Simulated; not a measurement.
# Si3N4 (P6_3/m): Mo_Si, q = 0, part 2 of 2

Wanted: the geometry of Mo_Si at charge 0 in Si3N4 (P6_3/m), and the states that it brings. We take a cell of 126 host atoms with 1 Si taken out and 1 Mo put in.

Plane-wave PAW DFT, PBEsol; relaxation and single points of a defect supercell.

So far: The starting structure; Relaxing the atoms, PBEsol.

## 2. Relaxing the atoms, PBEsol (continued)

Level of this step: plane-wave PAW DFT, PBEsol; relaxation of all atoms of a defect supercell; PAW set soft_1.

The steps of the relaxation:

| step | energy less that of the first step (eV) | largest force component (eV/Å) |
| --- | --- | --- |
| 1 | 0.0000 | 9.0387 |
| 2 | -5.8871 | 2.8951 |
| 3 | -7.9778 | 1.1419 |
| 4 | -8.1755 | 0.6024 |
| 5 | -8.1919 | 0.2080 |
| 6 | -8.1967 | 0.0859 |
| 7 | -8.1978 | 0.0096 |
| 8 | -8.1978 | 0.0095 |

The atoms that moved most (Å, from the sites as typed, ahead of the random displacement):

| atom | dx | dy | dz | length |
| --- | --- | --- | --- | --- |
| Mo44 | 0.252 | 0.117 | 0.000 | 0.278 |
| N62 | 0.204 | -0.177 | 0.000 | 0.270 |
| N113 | -0.073 | 0.116 | 0.189 | 0.233 |
| N71 | -0.072 | 0.117 | -0.189 | 0.233 |
| N83 | -0.182 | -0.052 | 0.000 | 0.189 |
| Si52 | 0.035 | -0.123 | 0.000 | 0.128 |
| N76 | 0.024 | -0.115 | 0.000 | 0.117 |
| Si56 | 0.103 | -0.030 | 0.000 | 0.107 |

The largest force component ends at 0.0096 eV/Å, within the tolerance of 0.02 eV/Å. The energy fell by 8.20 eV, counted from the randomly displaced start.

Neighbours of Mo44 at the end:

| atom | distance (Å) |
| --- | --- |
| N62 | 1.891 |
| N71 | 1.933 |
| N113 | 1.933 |
| N67 | 2.018 |
| N83 | 2.629 |
| Si56 | 2.877 |
| Si2 | 2.970 |
| Si86 | 2.971 |

## 3. Single point on the relaxed structure

The relaxed structure is kept and the sampling changed to a 2×2×2 shifted mesh. This run also reports how far each state near the gap is spread, and the spin density at the nuclei.

The sampling is now a 2×2×2 shifted mesh.

Contents of q0_M2.point/input.yaml:

```yaml
crystal:
  checkpoint: "../q0_M2.relax.run"
  host: checkpoint
basis:
  ecutwfc: 420
  xc_grid: 2
hamiltonian:
  xc: pbesol
  pseudopotentials: { kind: paw, paw: { folder: soft_1 }, xc_functional: pbe }
kpoints:
  mp_grid: { grid: [2, 2, 2], shift: [0.5, 0.5, 0.5] }
magnetization:
  spin_polarized: true
  initial_magnetization: 2
  spin_locking: { lock_magnetization: hard }
scf:
  occupations: { method: fermi_dirac, width: 0.01 }
  max_iter: 80
output:
  forces: true
  eigenvalues: true
  charged_corrections:
    epsilon: [4.29, 4.29, 4.37]
    static_epsilon: [8.29, 8.29, 8.25]
    defect_position: [0.352834, 0.473222, 0.583333]
  eigenstates: { localisation: true }
  populations: true
  efg: {}
  band_densities: [{ bands: [v1, v1] }, { bands: [c1, c1] }]
  write_density: true
  write_potential: true
  volumetric_format: npy
checkpoint:
  read: "../q0_M2.relax.run"
  write: "../q0_M2.point.run"
  compress: false
  write_wavefunctions: false
  write_every: 100000
```

Started as:

```
dft run input.yaml --threads 4 --pin off --max-ram 15073MiB --backend cpu --events-out ev --progress --plain --runs-dir out
```

Numbers of over 12 decimals in the logs are rounded to 6 here.

Log:

```text
[...]
crystal.checkpoint: the structure is that of <dir>, a `relax` run, at its step 8: its result, under pbesol at a charge of 0 e; 126 atoms read, 1 with a starting moment; crystal.structure_sha256 for this input is
Mo: output.efg is read without spin–orbit coupling, which moves field gradients at and beside such atoms by some per cent and up to a factor of two; PAW files take it under magnetization.noncollinear and magnetization.spin_orbit
[...]
Crystal: 126 atoms, lattice volume = 1318.628 Å³
Basis set: ecut = 420 eV, 25805 PW (Γ), exchange–correlation on 180×180×120 points (8 copies of the dense FFT grid, shifted against one another)
Bands: 420, of which v1, the nominal top of the filled ones, is band 293 counted from 1 (292 counted from 0)
Symmetry: 1 space group operations
[...]
k-points: 4 of 8 (time reversal used)
[...]
Starting moments: Σ|m| = 2 μB on 1 of 126 sites; this step starts from the density that it was given
[...]
SCF iter   4: F=-65235.681054 eV  HF=-65235.681054 eV  |F-HF|=2.09e-8  |Δ(HF+E_count)|=   8.86e-8  Δρ=8.09e-7 (↑7.66e-7 ↓8.09e-7)  dr2=4.60e-8  dr2_m=9.60e-10  M=2.000 μB ∫|m|=2.111 μB  ethr=1.71e-11  ⟨swp⟩=15.1  Hψ=22300  notcnv=0
SCF 1 converged in 4 iterations: F = -65235.681054 eV  dr2 = 4.60e-8
[...]
SCF converged after 4 iterations
Magnetization: 2.0000 μB (294.0000 up, 292.0000 down)
Absolute magnetization: 2.1137 μB (∫|ρ↑−ρ↓|, with the PAW one-centre terms)
[...]
Per-site moments (μB) at R_I (Å): [(2.451513164128792e-5, 0.712858), (0.00464937, 0.697711), (2.0967397687448095e-5, 0.711538), [... 123 left out ...]
Free energy (F): -65235.681054 eV
[...]
Internal energy: -65235.681054 eV  (E = F + TS)
E sigma→0 (E₀):  -65235.681054 eV
Fermi energy:    10.409013 (↑ 10.706471, ↓ 9.481102) eV
[...]
--- Forces (eV/Å), atoms counted from 1 ---
  atom   1  Si    -0.00038236     0.00009087     0.00047218
  atom   2  Si     0.00034060     0.00117206    -0.00651437
  [... 41 atoms left out ...]
  atom  44  Mo    -0.00242913     0.00076374    -0.00016628
  [... 4 atoms left out ...]
  atom  49  Si     0.00002295    -0.00058631     0.00108128
  [... 12 atoms left out ...]
  atom  62  N     -0.00014916     0.00970748    -0.00135480
  [... 4 atoms left out ...]
  atom  67  N     -0.00276170     0.00784300    -0.00351786
  [... 3 atoms left out ...]
  atom  71  N     -0.00613031     0.00417628     0.00059662
  [... 11 atoms left out ...]
  atom  83  N      0.00512988    -0.00248493     0.00320072
  [... 2 atoms left out ...]
  atom  86  Si     0.00085188     0.00178222     0.00595762
  [... 4 atoms left out ...]
  atom  91  Si    -0.00125046    -0.00099170    -0.00010892
  [... 21 atoms left out ...]
  atom 113  N     -0.00231322     0.00557375     0.00057817
  [... 13 atoms left out ...]
  max |Σ_I F_I| component: 2.97e-5 eV/Å
--- PAW observables at the nuclei: V_zz in 10²¹ V/m², potentials from the cell's mean, atoms counted from 1 ---
  [... 2 lines on atoms farther from the defect left out ...]
  atom   2  Si V_zz =    -1.040865   η = 0.7903   by run symmetry: allowed
            electrostatic potential = -1360.227887 V   contact ρ = 12820.553566 e/Å³   contact ρ_s (e/Å³): all electrons +0.201507, valence +0.207737
  [... 82 lines on atoms farther from the defect left out ...]
  atom  44  Mo V_zz =    +3.691672   η = 0.8717   by run symmetry: allowed
[...]
atom  49  Si V_zz =    -1.297178   η = 0.9785   by run symmetry: allowed
[...]
atom  62  N  V_zz =    +1.968917   η = 0.9995   by run symmetry: allowed
[...]
atom  67  N  V_zz =    -3.292747   η = 0.1938   by run symmetry: allowed
[...]
atom  71  N  V_zz =    -2.737278   η = 0.6951   by run symmetry: allowed
[...]
atom  83  N  V_zz =    -3.101299   η = 0.0645   by run symmetry: allowed
[...]
atom  86  Si V_zz =    -1.038790   η = 0.7937   by run symmetry: allowed
[...]
atom  91  Si V_zz =    -1.297713   η = 0.9781   by run symmetry: allowed
[...]
atom 113  N  V_zz =    -2.737546   η = 0.6946   by run symmetry: allowed
[...]
--- Band table (eV; the first three rows and the last of 8) ---
[...]
[... further k-points left out ...]
--- Löwdin populations: 126 sites ---
  site symbol       q [e]    m [muB]
     0     Si      2.6442     0.0001
     1     Si      2.6695     0.0197
  [... 41 atoms left out ...]
    43     Mo     12.9443     1.5598
  [... 4 atoms left out ...]
    48     Si      2.6601     0.0132
  [... 12 atoms left out ...]
    61      N      5.7921    -0.0003
  [... 4 atoms left out ...]
    66      N      5.8253     0.0502
  [... 3 atoms left out ...]
    70      N      5.8143     0.0720
  [... 11 atoms left out ...]
    82      N      5.8754    -0.0078
  [... 2 atoms left out ...]
    85     Si      2.6694     0.0197
  [... 4 atoms left out ...]
    90     Si      2.6600     0.0132
  [... 21 atoms left out ...]
   112      N      5.8143     0.0720
  [... 13 atoms left out ...]
  spilling = 0.013809 (of n_electrons = 586.000000)
--- Band densities, each state counted as filled ---
  window                                       electrons  max residual (eV)  cut levels
  bands: [v1, v1]                    1.000000 + 1.000000             1.4e-4           0
  bands: [c1, c1]                    1.000000 + 1.000000             1.7e-4           0
```

Run time: 5.6 min. Hardware: 4 threads of Intel Xeon Platinum 8259CL at 2.50GHz (Skylake/Cascade Lake), shared host; peak memory 10 GiB.

Under PBEsol at a 2×2×2 shifted mesh the largest force component on this structure is 0.01 eV/Å.

From eigenstates.tsv, first k-point; energies on the run's zero. The participation number counts the atoms that a state is spread over, of 126; bands count from 0.

| spin | band | energy (eV) | occupation | participation | largest share on | share |
| --- | --- | --- | --- | --- | --- | --- |
| down | 286 | 7.710 | 1.00 | 62.2 | N20 | 0.03 |
| down | 287 | 7.778 | 1.00 | 62.7 | N106 | 0.04 |
| down | 288 | 7.855 | 1.00 | 35.2 | N24 | 0.06 |
| down | 289 | 7.917 | 1.00 | 31.1 | N64 | 0.07 |
| down | 290 | 7.971 | 1.00 | 74.5 | N106 | 0.03 |
| down | 291 | 8.024 | 1.00 | 51.2 | N64 | 0.05 |
| down | 292 | 10.845 | 0.00 | 2.9 | Mo44 | 0.58 |
| down | 293 | 11.048 | 0.00 | 3.1 | Mo44 | 0.55 |
| down | 294 | 11.823 | 0.00 | 5.9 | Mo44 | 0.38 |
| down | 295 | 12.013 | 0.00 | 4.4 | Mo44 | 0.45 |
| down | 296 | 12.562 | 0.00 | 10.5 | Mo44 | 0.28 |
| up | 288 | 7.840 | 1.00 | 32.6 | N24 | 0.07 |
| up | 289 | 7.913 | 1.00 | 30.2 | N22 | 0.07 |
| up | 290 | 7.957 | 1.00 | 78.0 | N106 | 0.02 |
| up | 291 | 8.015 | 1.00 | 50.3 | N64 | 0.05 |
| up | 292 | 9.656 | 1.00 | 2.9 | Mo44 | 0.57 |
| up | 293 | 9.973 | 1.00 | 3.2 | Mo44 | 0.53 |
| up | 294 | 11.443 | 0.00 | 5.4 | Mo44 | 0.39 |
| up | 295 | 11.572 | 0.00 | 4.3 | Mo44 | 0.46 |
| up | 296 | 12.243 | 0.00 | 6.2 | Mo44 | 0.37 |
| up | 297 | 12.809 | 0.00 | 96.5 | Si59 | 0.02 |
| up | 298 | 12.903 | 0.00 | 100.9 | Si98 | 0.02 |

Under PBEsol at the first k-point of a 2×2×2 shifted mesh, the highest filled state is spin up, spread over 3 of 126 atoms, and the lowest empty one, 0.87 eV above it, is spin down, spread over 3 of 126 atoms.

Löwdin populations of the atoms near the centre, and their excess over far atoms of the same element, which can also hold differences between inequivalent host sites (the log counts sites from 0):

| atom | distance from the centre (Å) | electrons | excess |
| --- | --- | --- | --- |
| Mo44 | 0.28 | 12.944 | - |
| N67 | 1.75 | 5.825 | -0.080 |
| N113 | 1.96 | 5.814 | -0.091 |
| N71 | 1.96 | 5.814 | -0.091 |
| N62 | 2.00 | 5.792 | -0.113 |
| N83 | 2.91 | 5.875 | -0.030 |
| Si86 | 2.95 | 2.669 | 0.026 |
| Si2 | 2.95 | 2.669 | 0.026 |

The largest moments in the atoms' spheres: Mo44 0.79, N113 0.04, N71 0.04, N67 0.03, N83 -0.01, Si56 0.00 μB.

Contact couplings A = (2/3) μ0 ge μB gN μN ρs / (2S h), for each element's most abundant magnetic isotope:

| atom | isotope | distance from the centre (Å) | contact spin density (e/Å³) | A (MHz) |
| --- | --- | --- | --- | --- |
| Mo44 | 95Mo | 0.28 | -2.71 | 58.7 |
| Si56 | 29Si | 3.11 | 0.359 | -23.6 |
| Si91 | 29Si | 3.05 | 0.281 | -18.5 |
| Si49 | 29Si | 3.05 | 0.281 | -18.5 |
| Si52 | 29Si | 3.13 | 0.223 | -14.7 |
| Si89 | 29Si | 3.15 | 0.202 | -13.3 |
| Si2 | 29Si | 2.95 | 0.202 | -13.3 |
| Si47 | 29Si | 3.15 | 0.201 | -13.2 |
| Si86 | 29Si | 2.95 | 0.201 | -13.2 |
| N67 | 14N | 1.75 | -0.149 | -3.6 |

Spin density in the ab plane at fractional z = 0.583, through the centre, with atoms of Si and Mo and N within 0.45 Å of it.

Ten even steps from '0' (-0.03 e/Å³) to '9' (0.55 e/Å³), each cell a mean:
```
0000000000000000000000000000000000000
0000000000000000000000000000000000000
0000000000000000000000000000000000000
0000000000000000000000000000000000000
0000000000000000000000000000000000000
0000000000000000000000000000000000000
0000000000000000000000000000000000000
0000000000000000000000000000000000000
0000000000000000000000000000000000000
0000000000000000111100000000000000000
0000000000000002431100000000000000000
0000000010002438721000000000000000000
0000000110014775100000000000000000000
0000000100169443100000000000000000000
0000000000242010000000000000000000000
0000000000000000000000000000000000000
0000000000000110000000000000000000000
0000000000000000000000000000000000000
0000000000000000000000000000000000000
0000000000000000000000000000000000000
0000000000000000000000000000000000000
0000000000000000000000000000000000000
0000000000000000000000000000000000000
0000000000000000000000000000000000000
```
Columns run along a (13.2 Å), rows up along b (13.2 Å). Atoms in or near the plane, at fractional coordinates: Si at (0.02, 0.81), Mo at (0.37, 0.47), Si at (0.69, 0.14), Si at (0.19, 0.20), Si at (0.53, 0.88), Si at (0.86, 0.55), Si at (0.12, 0.65), Si at (0.46, 0.31), Si at (0.79, 0.98), N at (0.00, 0.67), N at (0.33, 0.31), N at (0.67, 0.00), N at (0.21, 0.46), N at (0.55, 0.12) and more.

Electrostatic potential energy in the ab plane at fractional z = 0.583, through the centre, with atoms of Si and Mo and N within 0.45 Å of it. With pseudopotentials it is smooth inside the atoms' cores, unlike the true potential.

Values in eV, 13 rows by 16 columns, each cell a mean:
```
 13  11  10  10  12  12  12  10  -4  -7 -16 -11 -18  -7  11  13
 -6  -4  10  12   8   8   9  -9 -16  -9  10   7   6  10   8   9
-16  -6  11 -14 -22  10  10  -1 -18 -11  12  12   9  -9 -30 -15
-16   3  -7  -9   8  13  13   9 -20  -1  13  12  11   3   4  -5
-21 -18 -18   5  13  14  13  11   9  11  13  12  12   9   3 -20
  5  -8   4  12  13  10  -1   4  11  11   9  10   6 -14 -20   5
 12  10   7 -17  -4 -26 -40  -5   0 -21   7  10  -1 -17 -11  10
 12  10   0 -15  -1 -28 -14   5 -14  -6  12  12  11 -16 -24  10
 13  13  13  11   2 -26 -10 -16 -10  11  13  13  12   6   8  13
 11  11   0 -14  -9  -9 -13 -13   5  13  13  10   9  10  12  12
  9   5 -20 -14   6  11   8   9   5  -1  -4 -18   0  12   3   0
 12   8  -6 -27   4  12  11   6 -27 -14 -20 -12   7   3 -31  -1
 13  13  -2  -8  10  13  12  11   9   8 -18 -15 -10 -15   6  13
```
Columns run along a (13.2 Å; values clipped at the 3rd and 97th percentile), rows up along b (13.2 Å). Atoms in or near the plane, at fractional coordinates: Si at (0.02, 0.81), Mo at (0.37, 0.47), Si at (0.69, 0.14), Si at (0.19, 0.20), Si at (0.53, 0.88), Si at (0.86, 0.55), Si at (0.12, 0.65), Si at (0.46, 0.31), Si at (0.79, 0.98), N at (0.00, 0.67), N at (0.33, 0.31), N at (0.67, 0.00), N at (0.21, 0.46), N at (0.55, 0.12) and more.

Valence density in the ab plane at fractional z = 0.583, through the centre, with atoms of Si and Mo and N within 0.45 Å of it. It is the smooth field of the valence electrons, not physical close to the nuclei.

Ten steps, logarithmic in the rise over the least value, from '0' (0.0 e/Å³) to '9' (6.8 e/Å³), each cell a mean:
```
0001222211111110111224678764323321000
0111211111111111122334555433333211000
2233221112332211233223432222322122332
3333211245654212333345432111112356654
2232213578863211234677642101124688764
4443235788642001236888631111235787643
7654345665310000246776321111234554345
8864334432000000234442211111112222368
7653223210000000122211111111011123578
4433332110000011222111111111122334565
2223221223222345532112332211233223432
1111123566546899742356654212233344432
1111246887668999634688753111234577642
1112357876578986335787631001135788642
1112345543356654345664210000136776421
1111122222467765334432000000134543211
1110111224688864223320000000122221111
1111122345676543333210000011221111111
2112333234443222322122222223321111233
3222332344321111122456544333321135665
2112335666421011135788753223212468875
1011357887421111246887543444223578753
0001368875311111245554346765434565421
0001355542111111122222468875433432100
```
Columns run along a (13.2 Å), rows up along b (13.2 Å). Atoms in or near the plane, at fractional coordinates: Si at (0.02, 0.81), Mo at (0.37, 0.47), Si at (0.69, 0.14), Si at (0.19, 0.20), Si at (0.53, 0.88), Si at (0.86, 0.55), Si at (0.12, 0.65), Si at (0.46, 0.31), Si at (0.79, 0.98), N at (0.00, 0.67), N at (0.33, 0.31), N at (0.67, 0.00), N at (0.21, 0.46), N at (0.55, 0.12) and more.

From the caveats of place-levels on the PBEsol run of this state at a 2×2×2 shifted mesh, each cut to its opening words:

- charge 0 (2 μB): flagged: stability check not made

## 4. Results

| Quantity | Value |
| --- | --- |
| charge | 0 |
| total moment | 2.00 μB, locked in the input |
| energy gained in the first finished relaxation of this state as set up | 8.20 eV, from the randomly displaced start |
| largest displacement from the ideal sites | 0.28 Å |
| neighbours of Mo44 | N 1.89, N 1.93, N 1.93, N 2.02, N 2.63, Si 2.88 Å |
| move of Mo44 off its site | 0.28 Å |
| highest filled state at the first k-point | spin up, spread over 3 of 126 atoms |
| lowest empty state at the first k-point | 0.87 eV above it, spin down, spread over 3 of 126 atoms |
| largest contact hyperfine coupling | 59 MHz (95Mo, Mo44) |

**Reading.** At charge 0 the cell relaxes by 8.20 eV from its start (a figure that depends in part on that start) in its first finished relaxation; after the last one (PBEsol) atoms stand up to 0.28 Å from the ideal sites; at the first k-point the highest filled state is spread over 3 of 126 atoms and the lowest empty one lies 0.87 eV above it. place-levels (PBEsol) holds charge 0 at 2 μB (lowest) and 0 μB (0.31 eV over the lowest), and puts (+1/0) at 1.49 eV and (0/−1) at 2.79 eV above the valence top, with a gap of 4.19 eV. The energy fell by 8.198 eV from the randomly displaced start; against the sites as typed, Mo44 ends farthest off, by 0.28 Å. What this leaves open: the images are only 8.7 Å apart; PBEsol makes the gap too small and tends to spread out bound carriers.

[Logs are printed without paths, hosts, clocks, repeated set-up lines and the standing remarks that a program may print on its own settings, such as how far it seeks lower states.]

[Hosts, paths, dates, database ids (printed as entryN), source tags and the programs' standing remarks are cut or masked in the printed files.]

[A defect's name tells the site on which it was built; relaxed atoms can leave that site.]

[For some hosts the program warned that the k-mesh of the response run may be too coarse for force constants and the static dielectric constant; such warnings are not shown here.]
